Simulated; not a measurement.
Entries from a set of simulations; values are calculated unless marked as measured.

```xyz
2
Lattice="0.000 2.856 2.856 2.856 0.000 2.856 2.856 2.856 0.000" Properties=species:S:1:pos:R:3 pbc="T T T" subject="CaS (Oldhamite, Fm-3m): from the cell to its phonons" method="DFT PBE, scalar-relativistic, plane waves, PAW; PAW set soft_1" program="unnamed code" settings_of_one_run="cutoff 420 eV, 8×8×8 k-mesh, 4×4×4 q-mesh, fixed occupations, PAW set soft 1" cost="5 runs, 94 s in all on 4 threads of Arm Neoverse V1, shared host (the runs of this entry)" notes="The database entry behind the starting cell differs from later determinations by our own check (0.1 to 0.3 % short, probably kX units). With the macroscopic field of the longitudinal modes the top of the zone-centre spectrum lies at 336 cm⁻¹, against 215 cm⁻¹ without it. These are harmonic frequencies at zero temperature: anharmonic shifts, linewidths and thermal expansion are left out." space_group_after_relaxation_within_0p01_a="Fm-3m" volume_per_atom="23.3 Å³" gap_on_the_k_mesh="2.38 eV" highest_optical_mode_at_the_zone_centre_no_lo_to_term="215 cm⁻¹" top_of_the_zone_centre_spectrum_with_the_field="336 cm⁻¹" lowest_optical_zone_centre_mode="215 cm⁻¹" mean_high_frequency_dielectric_constant="4.99" mean_static_dielectric_constant="12.2" largest_born_charge_third_of_the_trace="2.37 e" lowest_mode_on_the_q_mesh_acoustic_modes_at_gamma_apart="88.9 cm⁻¹" highest_frequency_on_the_path_or_at_a_solved_wavevector="336 cm⁻¹" zero_point_energy_per_atom="35.7 meV" heat_capacity_at_300_k="23.1 J/(mol atoms K)" vibrational_entropy_at_300_k="29.1 J/(mol atoms K)" debye_temperature_second_moment="370 K" imaginary_modes_on_the_4x4x4_q_mesh="none"
Ca    0.000    0.000    0.000
S     2.856    2.856    2.856
```

[Logs are printed without paths, hosts, clocks, repeated set-up lines and the standing remarks that a program may print on its own settings, such as how far it seeks lower states.]

[Hosts, paths, dates, database ids (printed as entryN), source tags and the programs' standing remarks are cut or masked in the printed files.]
